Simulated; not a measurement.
# ZrO2 (P4_2/nmc): pressure against volume, fitted and tested on a withheld row

System: ZrO2 (P4_2/nmc), 4 O and 2 Zr in the cell. From the study “ZrO2 (P4_2/nmc): zone-centre modes under pressure”.

Method: DFT LDA, scalar-relativistic, plane waves, PAW; PAW set soft_1. Settings shared by all rows: cutoff 420 eV. The PAW files were made for PBE; the program adapts parts of them to the functional of the run, but their partial waves stay those of PBE, an approximation that was not tested in this session. Only the zone centre was solved, so an instability at another wavevector cannot show here.

Each row is one cell with its response, relaxed at fixed volume as far as symmetry leaves anything free; energies are extrapolated to zero smearing, and E0 is that at rest; the axis is the Cartesian z axis of the cell; shape and atoms are relaxed in each cell where symmetry leaves them free.

Computed values, one withheld:

```csv
volume (Å³/atom),pressure (GPa)
9.707,28.54
9.9227,21.35
10.138,14.99
10.354,9.35
10.57,4.37
10.678,?
10.786,-0.01
11.001,-3.85
11.217,-7.19
11.433,-10.09
```

**Question.** Fit the rows given and predict the pressure at volume = 10.678 Å³/atom.

**Law.** The bulk modulus is B = −dP/d ln V, and it changes with volume, so the pressure is fitted as a parabola in u = ln(V/10.678). In symbols, P = c0 + c1 u + c2 u², with pressure in GPa.

**Fit.** Least squares on 9 rows gives c0 = 2.0714, c1 = -218.681 and c2 = 610.029.

```csv
volume (Å³/atom),u,computed,fit,computed − fit
9.707,-0.095338,28.54,28.465,0.075
9.9227,-0.07336,21.35,21.397,-0.047
10.138,-0.051895,14.99,15.063,-0.073
10.354,-0.030813,9.35,9.389,-0.039
10.57,-0.010166,4.37,4.357,0.013
10.786,0.010063,-0.01,-0.068,0.058
11.001,0.029801,-3.85,-3.904,0.054
11.217,0.049245,-7.19,-7.218,0.028
11.433,0.068318,-10.09,-10.021,-0.069
```

At V = 10.678, where u = 0, the slope gives B = −dP/d ln V = 219 GPa. The fit crosses zero pressure at u = 0.00974, V = 10.78 Å³/atom.

**Prediction.** At volume = 10.678 Å³/atom, u = 0, so the law predicts 2.071 GPa. The computed value is 2.11 GPa, 0.039 above the prediction. The row lies between fitted rows, so this is an interpolation. The miss is smaller than the rms residual of the fit, 0.054.

Measured cost of this study's runs, whether or not they are used above (LDA, ZrO2, 6 atoms, cutoff 420 eV), all on 8 threads of Arm Neoverse V1, shared host:

| run | k-mesh | runs | wall time |
| --- | --- | --- | --- |
| cell relaxation | 6×6×6 | 1 | 6.9 s |
| cell relaxation | 8×8×6 | 10 | 2.3 to 8.6 s each |
| DFPT phonons and Raman tensors | 8×8×6 | 1 | 2.3 min |
| DFPT phonons | 8×8×6 | 9 | 47 to 59 s each |

[Logs are printed without paths, hosts, clocks, repeated set-up lines and the standing remarks that a program may print on its own settings, such as how far it seeks lower states.]

[Hosts, paths, dates, database ids (printed as entryN), source tags and the programs' standing remarks are cut or masked in the printed files.]
